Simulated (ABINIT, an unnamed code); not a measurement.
**How the form of the self-energy moves the gap of GaS (P6_3/mmc)**

Aim: compare treatments of exchange, screening and correlation for the gap of GaS (P6_3/mmc).

Method: PBE and many-body steps on it, plane waves, in ABINIT 10.8.3.

**The experiments to reproduce.**

- Gap 3.05 eV: direct gap; 77 K; bulk crystal (earlier work) (quoted in “Vapor-liquid-solid growth of highly-mismatched semiconductor nanowires with high-fidelity van der Waals layer stacking”, 2022, arxiv:2211.03366).

- Gap 2.58 eV: gap from photoconductivity onset (indirect); photoconductivity spectroscopy; 300 K; bulk crystal (layered crystal grown by chemical vapour transport with I2) (“Photoelectric Properties of GaS1−xSex (0 ≤ x ≤ 1) Layered Crystals”, 2024, pmc:11054839).

- Gap 2.52 eV: optical gap from photocurrent edge; photoconductivity spectroscopy; bulk crystal (thick flake, 300-350 nm, on Au electrodes) (“Growth and Liquid-Phase Exfoliation of GaSe1−xSx Crystals”, 2022, pmc:9605154).

Most raw output is cut from this account.

### 1. Starting point

It takes space group P6_3/mmc (No. 194, hexagonal). The conventional cell has a = 3.585 Å, b = 3.585 Å, c = 15.500 Å, α = 90.00°, β = 90.00°, γ = 120.00°. Nearest to Ga lie 3 S at 2.34 Å and 1 Ga at 2.48 Å. Nearest to S lie 3 Ga at 2.34 Å. Farther neighbours and most contacts between anions are not listed.

The cell and positions come from the Crystallography Open Database and are kept as given unless a step says otherwise.

### 2. Empty states on the mesh, 3×3×1 mesh, 422 bands

This step: ABINIT 10.8.3; DFT, PBE, plane waves, norm-conserving pseudopotentials.

The sums over transitions need many empty states on a uniform mesh; this step solves for them.

Contents of run.abi:

```
acell 3*1.0 Angstrom
rprim 
  3.585000000019 -0.000000000004 0.000000000000
  -1.792500000006 3.104701072586 0.000000000000
  0.000000000000 0.000000000000 15.500000000000
ntypat 2
znucl 31 16
natom 8
typat 1 1 1 1 2 2 2 2
xred 
  0.333333333333 0.666666666667 0.170000000000
  0.666666666667 0.333333333333 0.670000000000
  0.333333333333 0.666666666667 0.330000000000
  0.666666666667 0.333333333333 0.830000000000
  0.333333333333 0.666666666667 0.600000000000
  0.666666666667 0.333333333333 0.100000000000
  0.333333333333 0.666666666667 0.900000000000
  0.666666666667 0.333333333333 0.400000000000
pp_dirpath "pseudos"
pseudos "Ga.upf, S.upf"
ecut 45
ngkpt 3 3 1
nshiftk 1
shiftk 0 0 0
kptopt 1
chksymbreak 0
iscf -2
irdden 1
istwfk *1
nband 422
nbdbuf 38
tolwfr 1e-09
nstep 60
prtvol 0
indata_prefix "in"
outdata_prefix "out"
tmpdata_prefix "tmp"
```

Command:

```bash
$ OMP_NUM_THREADS=2 mpirun -n 3 abinit run.abi > log
```

Run time: 6.3 min. Hardware: 3 MPI ranks of Intel Xeon 6975P-C (Granite Rapids), shared host; peak memory 0.77 GiB; 30 min of CPU time.

Numbers from this step:

```yaml
gap: 1.644 eV
k_of_the_valence_top: 0, 0, 0
k_of_the_conduction_bottom: 0, 0, 0
least_direct_gap: 1.644 eV
k_points_computed: 3
lowest_point_of_the_top_converged_band_above_the_valence_top: 81.1659 eV
```

On this mesh the gap is 1.644 eV.

The density comes from a self-consistent run that is not shown.

### 3. Screening, 3×3×1 mesh, 188 bands, screening to 141.5 eV

The RPA dielectric matrix is built and inverted for each q.

This step: RPA screening on PBE, plane waves, norm-conserving pseudopotentials.

Edit run.abi of step 2 so:

```diff
@@ -26,10 +26,11 @@
 chksymbreak 0
-iscf -2
-irdden 1
 istwfk *1
-nband 422
-nbdbuf 38
-tolwfr 1e-09
-nstep 60
-prtvol 0
+occopt 1
+irdwfk 1
+optdriver 3
+nband 188
+ecuteps 5.2
+inclvkb 2
+awtr 1
+symchi 1
 indata_prefix "in"
```

Command:

```bash
$ OMP_NUM_THREADS=1 mpirun -n 8 abinit run.abi > log
```

Run time: 94 s. Hardware: 8 MPI ranks; peak memory 4.3 GiB; 13 min of CPU time.

Numbers from this step:

```yaml
eps_infinity_with_local_fields_on_this_mesh_along_the_program_s_q_direction: 9.610
the_same_without_local_fields: 11.04
plasma_frequency: 29.38 eV
plane_waves_in_the_screening_matrix: 691
```

Local fields lower ε∞ by 13 %. On a Γ-centred mesh this coarse the value itself is usually too large, while a short band sum pulls it down.

### 4. G0W0, Godby-Needs plasmon pole

The self-energy is evaluated for the states that the input lists, and the levels follow from it, in one-shot runs by the linearised quasiparticle equation.

This step: G0W0 on PBE, plane waves, norm-conserving pseudopotentials.

Edit run.abi of step 3 so:

```diff
@@ -29,8 +29,15 @@
 irdwfk 1
-optdriver 3
+optdriver 4
 nband 188
+gwcalctyp 0
+ecutsigx 45
+symsigma 1
+nkptgw 1
+kptgw 
+  0.0000000000 0.0000000000 0.0000000000
+bdgw 
+  52 56
 ecuteps 5.2
-inclvkb 2
-awtr 1
-symchi 1
+irdscr 1
+ppmodel 1
 indata_prefix "in"
```

Elapsed: 14 s, on 8 MPI ranks; peak memory 2.9 GiB; 1.8 min of CPU time.

This step gave:

```
G0W0 gap on the points computed              : 2.766 eV
starting gap on the mesh                     : 1.644 eV
k of the valence top                         : 0, 0, 0
k of the conduction bottom                   : 0, 0, 0
Z at the valence top                         : 0.783
Z at the conduction bottom                   : 0.797
least direct G0W0 gap on the computed points : 2.766 eV
```

The gap on the mesh goes from 1.64 eV to 2.77 eV, a correction of +1.12 eV.

### 5. G0W0, Engel-Farid plasmon pole

Edit run.abi of step 4 so:

```diff
@@ -41,3 +41,3 @@
 irdscr 1
-ppmodel 1
+ppmodel 4
 indata_prefix "in"
```

It took 13 s on 8 MPI ranks; peak memory 2.9 GiB.

Numbers from this step:

```
G0W0 gap on the points computed              : 2.761 eV
starting gap on the mesh                     : 1.644 eV
k of the valence top                         : 0, 0, 0
k of the conduction bottom                   : 0, 0, 0
Z at the valence top                         : 0.793
Z at the conduction bottom                   : 0.809
least direct G0W0 gap on the computed points : 2.761 eV
```

Against G0W0 in ABINIT (3×3×1 mesh, 188 bands, screening to 141.5 eV, Godby-Needs plasmon pole), the gap moves by −0.005 eV.

### 6. G0W0, Hybertsen-Louie plasmon pole

Edit run.abi of step 5 so:

```diff
@@ -41,3 +41,3 @@
 irdscr 1
-ppmodel 4
+ppmodel 2
 indata_prefix "in"
```

The job ended after 12 s (8 MPI ranks; peak memory 2.8 GiB).

Numbers from this step:

| Item | Value |
| --- | --- |
| G0W0 gap on the points computed | 2.759 eV |
| starting gap on the mesh | 1.644 eV |
| k of the valence top | 0, 0, 0 |
| k of the conduction bottom | 0, 0, 0 |
| least direct G0W0 gap on the computed points | 2.759 eV |

Against G0W0 in ABINIT (3×3×1 mesh, 188 bands, screening to 141.5 eV, Godby-Needs plasmon pole), the gap moves by −0.007 eV.

### 7. One-shot Hartree-Fock

This step: one-shot Hartree-Fock on PBE, plane waves, norm-conserving pseudopotentials.

Edit run.abi of step 6 so:

```diff
@@ -30,4 +30,4 @@
 optdriver 4
-nband 188
-gwcalctyp 0
+nband 58
+gwcalctyp 5
 ecutsigx 45
@@ -39,5 +39,4 @@
   52 56
-ecuteps 5.2
-irdscr 1
-ppmodel 2
+ixc_sigma 40
+fftgw 31
 indata_prefix "in"
```

It took 5.5 s on 8 MPI ranks; peak memory 0.42 GiB.

This step gave:

| Quantity | Value |
| --- | --- |
| quasiparticle gap on the points computed | 8.508 eV |
| starting gap on the mesh | 1.644 eV |
| k of the valence top | 0, 0, 0 |
| k of the conduction bottom | 0, 0, 0 |
| least direct quasiparticle gap on the computed points | 8.508 eV |

Against G0W0 in ABINIT (3×3×1 mesh, 188 bands, screening to 141.5 eV, Godby-Needs plasmon pole), the gap moves by +5.742 eV.

### 8. Side by side

Times are wall times on 8 MPI ranks of Intel Xeon 6975P-C (Granite Rapids), shared host, good to a factor of about two. A run's time includes the screening step that it read.

```
                               run   mesh  bands  screening cutoff (eV)  DFT gap (eV)  gap on the mesh (eV)  direct (eV)  ε∞ used     time
    G0W0, Godby-Needs plasmon pole  3×3×1    188                  141.5         1.644                 2.766        2.766     9.61  1.8 min
    G0W0, Engel-Farid plasmon pole  3×3×1    188                  141.5         1.644                 2.761        2.761     9.61  1.8 min
G0W0, Hybertsen-Louie plasmon pole  3×3×1    188                  141.5         1.644                 2.759        2.759     9.61  1.8 min
             one-shot Hartree-Fock  3×3×1      -                      -         1.644                 8.508        8.508        -    5.5 s
```

### 9. Outcome

```
G0W0, Godby-Needs plasmon pole     : 2.766 eV
G0W0, Engel-Farid plasmon pole     : 2.761 eV
G0W0, Hybertsen-Louie plasmon pole : 2.759 eV
one-shot Hartree-Fock              : 8.508 eV
known limits                       : not at the basis limit; no spin-orbit coupling; coarse k mesh
```

What this shows: G0W0, Engel-Farid plasmon pole: −0.005 eV against G0W0, Godby-Needs plasmon pole. G0W0, Hybertsen-Louie plasmon pole: −0.007 eV against G0W0, Godby-Needs plasmon pole. One-shot Hartree-Fock: +5.742 eV against G0W0, Godby-Needs plasmon pole. Bare exchange alone opens the gap to 8.51 eV; against G0W0, correlation takes back 5.74 eV. Against experiment, by G0W0, Godby-Needs plasmon pole: the direct gap of 2.77 eV lies −0.28 eV from the measured 3.05 eV (direct, 77 K, quoted 2022); the gap of 2.77 eV lies +0.19 eV from the measured 2.58 eV (transport, 300 K, 2024); the gap of 2.77 eV lies +0.25 eV from the measured 2.52 eV (optical, 2022). An exciton line or allowed optical edge lies below the quasiparticle gap by the binding energy; a forbidden edge can push the onset above it. These are gaps on the mesh, at modest bands and cutoff. The calculation has static nuclei and no excitons; a measured gap holds zero-point and thermal motion, which mostly lowers it. Bands and cutoff are finite, so the gap is not at the basis limit. The miss can reach some tenths of an eV and take either sign; the mesh is an error of its own. In the G0W0 runs levels were corrected at 1 k point alone, so a gap called «on the mesh» is the least over those, and an edge elsewhere would be missed. A denser mesh or path gives a starting gap of 1.58 eV: the GW mesh misses a band edge, so its gaps are not the fundamental one. The 3×3×1 mesh is coarse for this cell, which bears on the long-range parts of exchange and screening. The many-body steps are scalar-relativistic: spin-orbit coupling is not in them.

[Paths, hosts, dates, memory and timing lines, banners, echoed tables and standing remarks are left out of the program output.]

[Logs are printed without paths, hosts, clocks, repeated set-up lines and the standing remarks that a program may print on its own settings, such as how far it seeks lower states.]

[Runs of the session that timed out or met a known fault of the program may be left out.]

[Hosts, paths, dates, database ids (printed as entryN), source tags and the programs' standing remarks are cut or masked in the printed files.]

[G0W0 gaps are taken among the corrected bands and points alone; a level outside them can change the order at an edge.]

[Where the unnamed code stands beside ABINIT at settings called matched, ABINIT's density can come from a denser mesh and the files from another edition; pairs whose starting gaps differed by over 0.03 eV were left out, so agreement reads better than it is.]
